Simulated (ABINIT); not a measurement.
**TlBr (Fm-3m): changed settings of a GW run in ABINIT**

Aim: change inputs of a GW run on TlBr (Fm-3m) and see what moves.

Main program and level: ABINIT 10.8.3; LDA and many-body steps on it, plane waves.

## Step 1: The starting structure

It takes space group Fm-3m (No. 225, cubic). The conventional cell has a = 6.684 Å, b = 6.684 Å, c = 6.684 Å, α = 90.00°, β = 90.00°, γ = 90.00°. Tl has 6 Br at 3.34 Å nearest. Br has 6 Tl at 3.34 Å nearest. Farther neighbours and most contacts between anions are not listed.

The cell and positions are those that the Materials Project relaxed with its own functionals (PBE, PBE+U or r2SCAN), kept fixed. This is not the form that TlBr usually takes at ambient conditions. Spin-orbit coupling is left out unless a step names it.

## Step 2: Screening, 4×4×4 mesh, 113 bands, screening to 152.4 eV

This step: ABINIT 10.8.3; RPA screening on LDA, plane waves, norm-conserving pseudopotentials.

The RPA dielectric matrix is built and inverted for each q.

The input, run.abi:

```
acell 3*1.0 Angstrom
rprim 
  0.000000000000 3.342041763500 3.342041763500
  3.342041763500 -0.000000000000 3.342041763500
  3.342041763500 3.342041763500 0.000000000000
ntypat 2
znucl 81 35
natom 2
typat 1 2
xred 
  0.000000000000 0.000000000000 0.000000000000
  0.500000000000 0.500000000000 0.500000000000
pp_dirpath "pseudos"
pseudos "Tl.upf, Br.upf"
ecut 27
ngkpt 4 4 4
nshiftk 1
shiftk 0 0 0
kptopt 1
chksymbreak 0
istwfk *1
occopt 1
irdwfk 1
optdriver 3
nband 113
ecuteps 5.6
inclvkb 2
awtr 1
symchi 1
indata_prefix "in"
outdata_prefix "out"
tmpdata_prefix "tmp"
```

Command:

```bash
OMP_NUM_THREADS=1 mpirun -n 4 abinit run.abi > log
```

The program printed:

```text
.Version 10.8.3 of ABINIT. v10.8.2 released Aug 2026.

 Symmetries : space group Fm -3 m (#225); Bravais cF (face-center cubic)
[... echo of the input left out ...]
== DATASET  1 ==================================================================
-   mpi_nproc: 4, omp_nthreads: 1 (-1 if OMP is not activated)

--- !DatasetInfo
iteration_state: {dtset: 1, }
dimensions: {natom: 2, nkpt: 8, mband: 113, nsppol: 1, nspinor: 1, nspden: 1, mpw: 3389, }
cutoff_energies: {ecut:  27.0, pawecutdg:  -1.0, }
electrons: {nelect:   2.00000000E+01, charge:   0.00000000E+00, occopt:   1.00000000E+00, tsmear:   1.00000000E-02, }

 SCREENING: Calculation of the susceptibility and dielectric matrices

 Based on a program developped by R.W. Godby, V. Olevano, G. Onida, and L. Reining.
 Incorporated in ABINIT by V. Olevano, G.-M. Rignanese, and M. Torrent.
.Using double precision arithmetic ; gwpc =  8

[... cell and pseudopotentials left out ...]
--------------------------------------------------------------------------------

 ==== K-mesh for the wavefunctions ====
 Number of points in the irreducible wedge :     8
[... list of points left out ...]
 Together with 48 symmetry operations and time-reversal symmetry
 yields    64 points in the full Brillouin Zone.

 ==== Q-mesh for the screening function ====
 Number of points in the irreducible wedge :     8
[... list of points left out ...]
 Together with 48 symmetry operations and time-reversal symmetry
 yields    64 points in the full Brillouin Zone.

 setmesh: FFT mesh size selected  =    32x   32x   32
          total number of points  =        32768

 vcoul_init : cutoff-mode = AUXILIARY_FUNCTION
 q-points for optical limit:   1
     1)      0.000010    0.000020    0.000030

- screening: taking advantage of time-reversal symmetry
- Maximum band index for partially occupied states nbvw = 10
- Remaining bands to be divided among processors   nbcw = 103
- Number of bands treated by each node ~25

 Number of electrons calculated from density =   20.0000; Expected =   20.0000
 average of density, n =  0.039698
 r_s =    1.8185
 omega_plasma =   19.2194 [eV]

 calculating chi0 at frequencies [eV] :
  1    0.000000E+00    0.000000E+00
  2    0.000000E+00    1.921939E+01

--------------------------------------------------------------------------------
  q-point number  1        q = ( 0.000000, 0.000000, 0.000000) [r.l.u.]
--------------------------------------------------------------------------------
[... chi0 elements left out ...]
 For q-point:  0.000010 0.000020 0.000030
  dielectric constant =   5.1720
  dielectric constant without local fields =   6.2765

  Average fulfillment of the sum rule on Im[epsilon] for q-point    1 :     91.87  [%]
[... wings left out ...]
  q-point number  2        q = ( 0.250000, 0.000000, 0.000000) [r.l.u.]
--------------------------------------------------------------------------------
[... chi0 elements left out ...]
  Average fulfillment of the sum rule on Im[epsilon] for q-point    2 :    118.76  [%]

 [... 6 further q-points ...]
```

Wall time 38 s (4 MPI ranks of Arm Neoverse V1, shared host); peak memory 1 GiB; 2.5 min of CPU time.

Numbers from this step:

```
ε∞ with local fields, on this mesh, along the program's q direction : 5.172
the same without local fields                                       : 6.277
plasma frequency                                                    : 19.22 eV
plane waves in the screening matrix                                 : 331
```

Local fields lower ε∞ by 18 %.

## Step 3: Base

The self-energy is evaluated for the states that the input lists, and the levels follow from it, in one-shot runs by the linearised quasiparticle equation.

This step: G0W0 on LDA, plane waves, norm-conserving pseudopotentials.

Changes to run.abi since step 2:

```diff
@@ -23,8 +23,17 @@
 irdwfk 1
-optdriver 3
+optdriver 4
 nband 113
+gwcalctyp 0
+ecutsigx 27
+symsigma 1
+nkptgw 2
+kptgw 
+  0.5000000000 0.0000000000 0.0000000000
+  0.0000000000 0.0000000000 0.0000000000
+bdgw 
+  8 13
+  8 13
 ecuteps 5.6
-inclvkb 2
-awtr 1
-symchi 1
+irdscr 1
+ppmodel 1
 indata_prefix "in"
```

The program printed:

```text
.Version 10.8.3 of ABINIT. v10.8.2 released Aug 2026.

 Symmetries : space group Fm -3 m (#225); Bravais cF (face-center cubic)
[... echo of the input left out ...]
== DATASET  1 ==================================================================
-   mpi_nproc: 4, omp_nthreads: 1 (-1 if OMP is not activated)

--- !DatasetInfo
iteration_state: {dtset: 1, }
dimensions: {natom: 2, nkpt: 8, mband: 113, nsppol: 1, nspinor: 1, nspden: 1, mpw: 3389, }
cutoff_energies: {ecut:  27.0, pawecutdg:  -1.0, }
electrons: {nelect:   2.00000000E+01, charge:   0.00000000E+00, occopt:   1.00000000E+00, tsmear:   1.00000000E-02, }

 SIGMA: Calculation of the GW corrections

 Based on a program developped by R.W. Godby, V. Olevano, G. Onida, and L. Reining.
 Incorporated in ABINIT by V. Olevano, G.-M. Rignanese, and M. Torrent.
.Using double precision arithmetic ; gwpc =  8

[... cell and pseudopotentials left out ...]
--------------------------------------------------------------------------------

 ==== K-mesh for the wavefunctions ====
 Number of points in the irreducible wedge :     8
[... list of points left out ...]
 Together with 48 symmetry operations and time-reversal symmetry
 yields    64 points in the full Brillouin Zone.

 ==== Q-mesh for screening function ====
 Number of points in the irreducible wedge :     8
[... list of points left out ...]
 Together with 48 symmetry operations and time-reversal symmetry
 yields    64 points in the full Brillouin Zone.

 vcoul_init : cutoff-mode = AUXILIARY_FUNCTION
 q-points for optical limit:   1
     1)      0.000010    0.000020    0.000030
 setmesh: FFT mesh size selected  =    45x   45x   45
          total number of points  =        91125

 Number of electrons calculated from density =   20.0000; Expected =   20.0000
 average of density, n =  0.039698
 r_s =    1.8185
 omega_plasma =   19.2194 [eV]

 === KS Band Gaps ===
  >>>> For spin  1
   Minimum direct gap =   1.9599 [eV], located at k-point      :   0.5000  0.0000  0.0000
   Fundamental gap    =   1.9599 [eV], Top of valence bands at :   0.5000  0.0000  0.0000
                                       Bottom of conduction at :   0.5000  0.0000  0.0000
 SIGMA fundamental parameters:
 PLASMON POLE MODEL  1
 number of plane-waves for SigmaX                 3383
 number of plane-waves for SigmaC and W            331
 number of plane-waves for wavefunctions          3383
 number of bands                                   113
 number of independent spin polarizations            1
 number of spinorial components                      1
 number of k-points in IBZ                           8
 number of q-points in IBZ                           8
 number of symmetry operations                      48
 number of k-points in BZ                           64
 number of q-points in BZ                           64
 number of frequencies for dSigma/dE                 9
 frequency step for dSigma/dE [eV]                0.25
 number of omega for Sigma on real axis              0
 max omega for Sigma on real axis  [eV]           0.00
 zcut for avoiding poles [eV]                     0.10

 EPSILON^-1 parameters (SCR file):
 dimension of the eps^-1 matrix on file            331
 dimension of the eps^-1 matrix used               331
 number of plane-waves for wavefunctions          3383
 number of bands                                   113
 number of q-points in IBZ                           8
 number of frequencies                               2
 number of real frequencies                          1
 number of imag frequencies                          1

 matrix elements of self-energy operator (all in [eV])

 Perturbative Calculation

--- !SelfEnergy_ee
iteration_state: {dtset: 1, }
kpoint     : [   0.500,    0.000,    0.000, ]
spin       : 1
KS_gap     :    1.960
QP_gap     :    3.320
Delta_QP_KS:    1.361
data: !SigmaeeData |
     Band     E0 <VxcDFT>   SigX SigC(E0)      Z dSigC/dE  Sig(E)    E-E0       E
        8  -0.517 -12.650 -16.233   2.488   0.776  -0.289 -13.500  -0.850  -1.367
        9  -0.517 -12.650 -16.233   2.488   0.776  -0.289 -13.500  -0.850  -1.367
       10   0.887 -13.283 -15.695   1.302   0.792  -0.263 -14.161  -0.878   0.009
       11   2.847  -8.207  -4.925  -2.696   0.824  -0.214  -7.724   0.482   3.329
       12   4.904  -9.237  -5.683  -2.815   0.817  -0.225  -8.634   0.603   5.507
       13   4.904  -9.237  -5.683  -2.815   0.817  -0.225  -8.634   0.603   5.507

--- !SelfEnergy_ee
iteration_state: {dtset: 1, }
kpoint     : [   0.000,    0.000,    0.000, ]
spin       : 1
KS_gap     :    7.607
QP_gap     :    9.211
Delta_QP_KS:    1.604
data: !SigmaeeData |
     Band     E0 <VxcDFT>   SigX SigC(E0)      Z dSigC/dE  Sig(E)    E-E0       E
[...]
11   6.931 -10.130  -6.056  -3.236   0.801  -0.248  -9.459   0.671   7.602
       12   6.931 -10.130  -6.056  -3.236   0.801  -0.248  -9.459   0.671   7.602
       13   6.931 -10.130  -6.056  -3.236   0.801  -0.248  -9.459   0.671   7.602

== END DATASET(S) ==============================================================
================================================================================

 -outvars: echo values of variables after computation  --------
           etotal      0.0000000000E+00
            nband         113
             nkpt           8
          spgroup         225
 [... the other variables as echoed above ...]

 Calculation completed.
```

The job ended after 22 s (4 MPI ranks; peak memory 1.1 GiB; 89 s of CPU time).

This step gave:

* G0W0 gap on the points computed: 3.320 eV
* starting gap on the mesh: 1.960 eV
* k of the valence top: 0.5, 0, 0
* k of the conduction bottom: 0.5, 0, 0
* Z at the valence top: 0.792
* Z at the conduction bottom: 0.824
* least direct G0W0 gap on the computed points: 3.320 eV

The gap on the mesh goes from 1.96 eV to 3.32 eV, a correction of +1.36 eV.

## Step 4: Coulomb singularity

Changes to run.abi since step 3:

```diff
@@ -38,2 +38,3 @@
 ppmodel 1
+gw_icutcoul 7
 indata_prefix "in"
```

The program printed:

```text
.Version 10.8.3 of ABINIT. v10.8.2 released Aug 2026.

 Symmetries : space group Fm -3 m (#225); Bravais cF (face-center cubic)
[... echo of the input left out ...]
== DATASET  1 ==================================================================
-   mpi_nproc: 4, omp_nthreads: 1 (-1 if OMP is not activated)

--- !DatasetInfo
iteration_state: {dtset: 1, }
dimensions: {natom: 2, nkpt: 8, mband: 113, nsppol: 1, nspinor: 1, nspden: 1, mpw: 3389, }
cutoff_energies: {ecut:  27.0, pawecutdg:  -1.0, }
electrons: {nelect:   2.00000000E+01, charge:   0.00000000E+00, occopt:   1.00000000E+00, tsmear:   1.00000000E-02, }

 SIGMA: Calculation of the GW corrections

 Based on a program developped by R.W. Godby, V. Olevano, G. Onida, and L. Reining.
 Incorporated in ABINIT by V. Olevano, G.-M. Rignanese, and M. Torrent.
.Using double precision arithmetic ; gwpc =  8

[... cell and pseudopotentials left out ...]
--------------------------------------------------------------------------------

 ==== K-mesh for the wavefunctions ====
 Number of points in the irreducible wedge :     8
[... list of points left out ...]
 Together with 48 symmetry operations and time-reversal symmetry
 yields    64 points in the full Brillouin Zone.

 ==== Q-mesh for screening function ====
 Number of points in the irreducible wedge :     8
[... list of points left out ...]
 Together with 48 symmetry operations and time-reversal symmetry
 yields    64 points in the full Brillouin Zone.

 vcoul_init : cutoff-mode = AUX_GB
 q-points for optical limit:   1
     1)      0.000010    0.000020    0.000030
 setmesh: FFT mesh size selected  =    45x   45x   45
          total number of points  =        91125

 Number of electrons calculated from density =   20.0000; Expected =   20.0000
[...]
number of omega for Sigma on real axis              0
 max omega for Sigma on real axis  [eV]           0.00
 zcut for avoiding poles [eV]                     0.10

 EPSILON^-1 parameters (SCR file):
 dimension of the eps^-1 matrix on file            331
 dimension of the eps^-1 matrix used               331
 number of plane-waves for wavefunctions          3383
 number of bands                                   113
 number of q-points in IBZ                           8
 number of frequencies                               2
 number of real frequencies                          1
 number of imag frequencies                          1

 matrix elements of self-energy operator (all in [eV])

 Perturbative Calculation

--- !SelfEnergy_ee
iteration_state: {dtset: 1, }
kpoint     : [   0.500,    0.000,    0.000, ]
spin       : 1
KS_gap     :    1.960
QP_gap     :    3.325
Delta_QP_KS:    1.365
data: !SigmaeeData |
     Band     E0 <VxcDFT>   SigX SigC(E0)      Z dSigC/dE  Sig(E)    E-E0       E
        8  -0.517 -12.650 -16.272   2.504   0.775  -0.290 -13.517  -0.867  -1.384
        9  -0.517 -12.650 -16.272   2.504   0.775  -0.290 -13.517  -0.867  -1.384
       10   0.887 -13.283 -15.734   1.318   0.791  -0.264 -14.179  -0.896  -0.009
[...]
--- !SelfEnergy_ee
iteration_state: {dtset: 1, }
kpoint     : [   0.000,    0.000,    0.000, ]
spin       : 1
KS_gap     :    7.607
QP_gap     :    9.215
Delta_QP_KS:    1.608
data: !SigmaeeData |
     Band     E0 <VxcDFT>   SigX SigC(E0)      Z dSigC/dE  Sig(E)    E-E0       E
[...]
12   6.931 -10.130  -6.056  -3.251   0.800  -0.249  -9.472   0.658   7.589
       13   6.931 -10.130  -6.056  -3.251   0.800  -0.249  -9.472   0.658   7.589

== END DATASET(S) ==============================================================
================================================================================

 -outvars: echo values of variables after computation  --------
           etotal      0.0000000000E+00
            nband         113
             nkpt           8
          spgroup         225
 [... the other variables as echoed above ...]

 Calculation completed.
```

Elapsed: 22 s, on 4 MPI ranks; peak memory 1.1 GiB; 87 s of CPU time.

This step gave:

```
G0W0 gap on the points computed              : 3.325 eV
starting gap on the mesh                     : 1.960 eV
k of the valence top                         : 0.5, 0, 0
k of the conduction bottom                   : 0.5, 0, 0
Z at the valence top                         : 0.791
Z at the conduction bottom                   : 0.823
least direct G0W0 gap on the computed points : 3.325 eV
```

Against G0W0 in ABINIT (4×4×4 mesh, 113 bands, screening to 152.4 eV, Godby-Needs plasmon pole), the gap moves by +0.005 eV.

## Step 5: The runs together

Times are wall times on 4 MPI ranks of Arm Neoverse V1, shared host, good to a factor of about two. A run's time includes the screening step that it read.

| run | mesh | bands | screening cutoff (eV) | DFT gap (eV) | gap on the mesh (eV) | direct (eV) | ε∞ used | time |
| --- | --- | --- | --- | --- | --- | --- | --- | --- |
| base | 4×4×4 | 113 | 152.4 | 1.960 | 3.320 | 3.320 | 5.17 | 60 s |
| Coulomb singularity | 4×4×4 | 113 | 152.4 | 1.960 | 3.325 | 3.325 | 5.17 | 60 s |

## Step 6: What came out

```json
{"base": "3.320 eV", "Coulomb singularity": "3.325 eV", "known limits": "not at the basis limit; exchange with frozen shells missing; no spin-orbit coupling"}
```

In words: Coulomb singularity: +0.005 eV against base (keys changed: gw_icutcoul). Bands and cutoff are finite, so the gap is not at the basis limit. The miss can reach some tenths of an eV and take either sign; the mesh is an error of its own. In the G0W0 runs levels were corrected at 2 k points alone, so a gap called «on the mesh» is the least over those, and an edge elsewhere would be missed. Where an edge is built on 6p states of lead, bismuth or thallium, scalar-relativistic gaps usually stand too wide, by a few tenths to over one eV. The norm-conserving file of at least one element keeps a d shell over frozen s and p shells of the same row. Exchange with those shells is missing from the self-energy, an error of 0.3 to 0.9 eV in cases checked, whose sign depends on which edge lies on those atoms. The many-body steps are scalar-relativistic: spin-orbit coupling is not in them.

[Paths, hosts, dates, memory and timing lines, banners, echoed tables and standing remarks are left out of the program output.]

[Logs are printed without paths, hosts, clocks, repeated set-up lines and the standing remarks that a program may print on its own settings, such as how far it seeks lower states.]

[Runs of the session that timed out or met a known fault of the program may be left out.]

[Hosts, paths, dates, database ids (printed as entryN), source tags and the programs' standing remarks are cut or masked in the printed files.]

[G0W0 gaps are taken among the corrected bands and points alone; a level outside them can change the order at an edge.]

[Where the unnamed code stands beside ABINIT at settings called matched, ABINIT's density can come from a denser mesh and the files from another edition; pairs whose starting gaps differed by over 0.03 eV were left out, so agreement reads better than it is.]
